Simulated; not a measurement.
All by the program, r2SCAN, independent particles, without spin-orbit coupling, without spin polarisation; meshes and broadenings differ.

Order these by Drude plasma energy along the first axis, lowest first.
A. NbSi2 (P6_222), 14.7 Å³ an atom
B. Nb (Im-3m), 18.4 Å³ an atom
C. Nb3Sn (Pm-3n), 18.4 Å³ an atom
D. NbP (I4_1md), 16.1 Å³ an atom

D (1.69 eV), A (3.04 eV), C (3.65 eV), B (9.01 eV).

For reference: Nb, a metal, with a Drude term, main peak of the conductivity above 1 eV at 4.64 eV; NbP, a metal, with a Drude term, main peak of the conductivity above 1 eV at 6.57 eV; NbSi2, a metal, with a Drude term, main peak of the conductivity above 1 eV at 5.51 eV; Nb3Sn, a metal, with a Drude term, main peak of the conductivity above 1 eV at 3.15 eV.

Measured cost of this study's runs, whether or not they are used above, on shared hosts:

| run | level | formula | atoms | k-mesh | cutoff | dense mesh | hardware | wall time |
| --- | --- | --- | --- | --- | --- | --- | --- | --- |
| SCF and bands | PBE | Nb | 1 | 9×9×9 | 420 eV | – | 4 threads of Arm Neoverse V1 | 0.42 s |
| SCF and optical response | r2SCAN | Nb | 1 | 12×12×12 | 500 eV | 14×14×14 | 4 threads of Arm Neoverse V1 | 8.8 s |
| SCF and bands | PBE | NbP | 4 | 9×9×9 | 420 eV | – | 4 threads of Intel Xeon 6975P-C (Granite Rapids) | 3.6 s |
| SCF and optical response | r2SCAN | NbP | 4 | 12×12×12 | 500 eV | 14×14×14 | 4 threads of Intel Xeon 6975P-C (Granite Rapids) | 4.3 min |
| SCF and bands | PBE | NbSi2 | 9 | 6×6×4 | 420 eV | – | 4 threads of Arm Neoverse V1 | 11 s |
| SCF and optical response | r2SCAN | NbSi2 | 9 | 6×6×4 | 500 eV | 6×6×3 | 4 threads of Arm Neoverse V1 | 4.4 min |
| SCF and bands | PBE | Nb3Sn | 8 | 4×4×4 | 420 eV | – | 4 threads of AMD EPYC 9R14 (Zen 4) | 3.1 s |
| SCF and optical response | r2SCAN | Nb3Sn | 8 | 4×4×4 | 500 eV | 4×4×4 | 4 threads of AMD EPYC 9R14 (Zen 4) | 55 s |
